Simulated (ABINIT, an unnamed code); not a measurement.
# Sr2H6Ru (Fm-3m): G0W0 on several meshes in ABINIT, part 2 of 2

Aim: the GW shift of Sr2H6Ru (Fm-3m) against the k mesh.

ABINIT 10.8.3; LDA and many-body steps on it, plane waves. Known limits of the many-body steps: not at the basis limit; no spin polarisation; d states lean on the start; no spin-orbit coupling; coarse k mesh.

So far. Step 4 (2×2×2): The gap on the mesh goes from 2.09 eV to 3.26 eV, a correction of +1.16 eV. Step 5 (Empty states on the mesh, 4×4×4 mesh, 101 bands): On this mesh the gap is 2.093 eV.

### 7. 4×4×4

This step: G0W0 on LDA, plane waves, norm-conserving pseudopotentials.

Contents of run.abi:

```
acell 3*1.0 Angstrom
rprim 
  0.000000000000 3.800000000000 3.800000000000
  3.800000000000 0.000000000000 3.800000000000
  3.800000000000 3.800000000000 -0.000000000000
ntypat 3
znucl 38 1 44
natom 9
typat 1 1 2 2 2 2 2 2 3
xred 
  0.250000000000 0.250000000000 0.250000000000
  0.750000000000 0.750000000000 0.750000000000
  0.777000000000 0.223000000000 0.223000000000
  0.223000000000 0.777000000000 0.223000000000
  0.223000000000 0.777000000000 0.777000000000
  0.777000000000 0.223000000000 0.777000000000
  0.223000000000 0.223000000000 0.777000000000
  0.777000000000 0.777000000000 0.223000000000
  0.000000000000 0.000000000000 0.000000000000
pp_dirpath "pseudos"
pseudos "Sr.upf, H.upf, Ru.upf"
ecut 40
ngkpt 4 4 4
nshiftk 1
shiftk 0 0 0
kptopt 1
chksymbreak 0
istwfk *1
occopt 1
irdwfk 1
optdriver 4
nband 93
gwcalctyp 0
ecutsigx 40
symsigma 1
nkptgw 2
kptgw 
  0.0000000000 0.0000000000 0.0000000000
  0.5000000000 0.5000000000 0.0000000000
bdgw 
  19 23
  20 23
ecuteps 4.2
irdscr 1
ppmodel 1
indata_prefix "in"
outdata_prefix "out"
tmpdata_prefix "tmp"
```

On the command line:

```
$ OMP_NUM_THREADS=1 mpirun -n 4 abinit run.abi > log
```

Numbers of over 12 decimals in the logs are rounded to 6 here.

The program printed:

```text
.Version 10.8.3 of ABINIT. v10.8.2 released Aug 2026.

 Symmetries : space group Fm -3 m (#225); Bravais cF (face-center cubic)
[... echo of the input left out ...]
== DATASET  1 ==================================================================
-   mpi_nproc: 4, omp_nthreads: 1 (-1 if OMP is not activated)

--- !DatasetInfo
iteration_state: {dtset: 1, }
dimensions: {natom: 9, nkpt: 8, mband: 93, nsppol: 1, nspinor: 1, nspden: 1, mpw: 8964, }
cutoff_energies: {ecut:  40.0, pawecutdg:  -1.0, }
electrons: {nelect:   4.20000000E+01, charge:   0.00000000E+00, occopt:   1.00000000E+00, tsmear:   1.00000000E-02, }

 SIGMA: Calculation of the GW corrections

 Based on a program developped by R.W. Godby, V. Olevano, G. Onida, and L. Reining.
 Incorporated in ABINIT by V. Olevano, G.-M. Rignanese, and M. Torrent.
.Using double precision arithmetic ; gwpc =  8

[... cell and pseudopotentials left out ...]
--------------------------------------------------------------------------------

 ==== K-mesh for the wavefunctions ====
 Number of points in the irreducible wedge :     8
[... list of points left out ...]
 Together with 48 symmetry operations and time-reversal symmetry
 yields    64 points in the full Brillouin Zone.

 ==== Q-mesh for screening function ====
 Number of points in the irreducible wedge :     8
[... list of points left out ...]
 Together with 48 symmetry operations and time-reversal symmetry
 yields    64 points in the full Brillouin Zone.

 vcoul_init : cutoff-mode = AUXILIARY_FUNCTION
 q-points for optical limit:   1
     1)      0.000010    0.000020    0.000030
 setmesh: FFT mesh size selected  =    60x   60x   60
          total number of points  =       216000

 Number of electrons calculated from density =   42.0000; Expected =   42.0000
[...]
number of omega for Sigma on real axis              0
 max omega for Sigma on real axis  [eV]           0.00
 zcut for avoiding poles [eV]                     0.10

 EPSILON^-1 parameters (SCR file):
 dimension of the eps^-1 matrix on file            307
 dimension of the eps^-1 matrix used               307
 number of plane-waves for wavefunctions          8873
 number of bands                                    93
 number of q-points in IBZ                           8
 number of frequencies                               2
 number of real frequencies                          1
 number of imag frequencies                          1

 matrix elements of self-energy operator (all in [eV])

 Perturbative Calculation

--- !SelfEnergy_ee
iteration_state: {dtset: 1, }
kpoint     : [   0.000,    0.000,    0.000, ]
spin       : 1
KS_gap     :    3.716
QP_gap     :    5.317
Delta_QP_KS:    1.601
data: !SigmaeeData |
     Band     E0 <VxcDFT>   SigX SigC(E0)      Z dSigC/dE  Sig(E)    E-E0       E
       19   4.731 -18.599 -22.535   4.022   0.770  -0.299 -18.533   0.067   4.798
       20   4.731 -18.599 -22.535   4.022   0.770  -0.299 -18.533   0.067   4.798
       21   4.731 -18.599 -22.535   4.022   0.770  -0.299 -18.533   0.067   4.798
[...]
--- !SelfEnergy_ee
iteration_state: {dtset: 1, }
kpoint     : [   0.500,    0.500,    0.000, ]
spin       : 1
KS_gap     :    2.154
QP_gap     :    3.399
Delta_QP_KS:    1.245
data: !SigmaeeData |
     Band     E0 <VxcDFT>   SigX SigC(E0)      Z dSigC/dE  Sig(E)    E-E0       E
[...]
22   6.824 -13.695  -9.157  -2.900   0.818  -0.223 -12.355   1.340   8.164
       23   8.111 -10.141  -4.858  -3.620   0.836  -0.196  -8.751   1.390   9.501

== END DATASET(S) ==============================================================
================================================================================

 -outvars: echo values of variables after computation  --------
           etotal      0.0000000000E+00
            nband          93
             nkpt           8
          spgroup         225
 [... the other variables as echoed above ...]

 Calculation completed.
```

Numbers from this step:

```yaml
g0w0_gap_on_the_points_computed: 3.366 eV
starting_gap_on_the_mesh: 2.093 eV
k_of_the_valence_top: 0, 0, 0
k_of_the_conduction_bottom: 0.5, 0.5, 0
z_at_the_valence_top: 0.77
z_at_the_conduction_bottom: 0.818
least_direct_g0w0_gap_on_the_computed_points: 3.399 eV
```

Against G0W0 in ABINIT (2×2×2 mesh, 93 bands, screening to 114.3 eV, Godby-Needs plasmon pole), the gap moves by +0.109 eV.

### 8. Side by side

```tsv
run	mesh	bands	screening cutoff (eV)	DFT gap (eV)	gap on the mesh (eV)	direct (eV)	ε∞ used
2×2×2	2×2×2	93	114.3	2.093	3.257	3.293	4.59
4×4×4	4×4×4	93	114.3	2.093	3.366	3.399	4.21
```

### 9. Results

```yaml
2x2x2: 3.257 eV
4x4x4: 3.366 eV
known_limits: not at the basis limit; no spin polarisation; d states lean on the start; no spin-orbit coupling; coarse k mesh
```

In words: 4×4×4: +0.109 eV against 2×2×2. Bands and cutoff are finite, so the gap is not at the basis limit. The miss can reach some tenths of an eV and take either sign; the mesh is an error of its own. In the G0W0 runs levels were corrected at 2 k points alone, so a gap called «on the mesh» is the least over those, and an edge elsewhere would be missed. The 2×2×2 mesh is coarse for this cell, which bears on the long-range parts of exchange and screening. The runs have no spin polarisation. For a closed low-spin shell that is the natural state; where a d or f shell is open it is a constraint, and the gap is then not the crystal's own. With d states at the gap, one-shot GW leans hard on its start. The many-body steps are scalar-relativistic: spin-orbit coupling is not in them.

[Paths, hosts, dates, memory and timing lines, banners, echoed tables and standing remarks are left out of the program output.]

[Logs are printed without paths, hosts, clocks, repeated set-up lines and the standing remarks that a program may print on its own settings, such as how far it seeks lower states.]

[Runs of the session that timed out or met a known fault of the program may be left out.]

[Hosts, paths, dates, database ids (printed as entryN), source tags and the programs' standing remarks are cut or masked in the printed files.]

[G0W0 gaps are taken among the corrected bands and points alone; a level outside them can change the order at an edge.]

[Where the unnamed code stands beside ABINIT at settings called matched, ABINIT's density can come from a denser mesh and the files from another edition; pairs whose starting gaps differed by over 0.03 eV were left out, so agreement reads better than it is.]
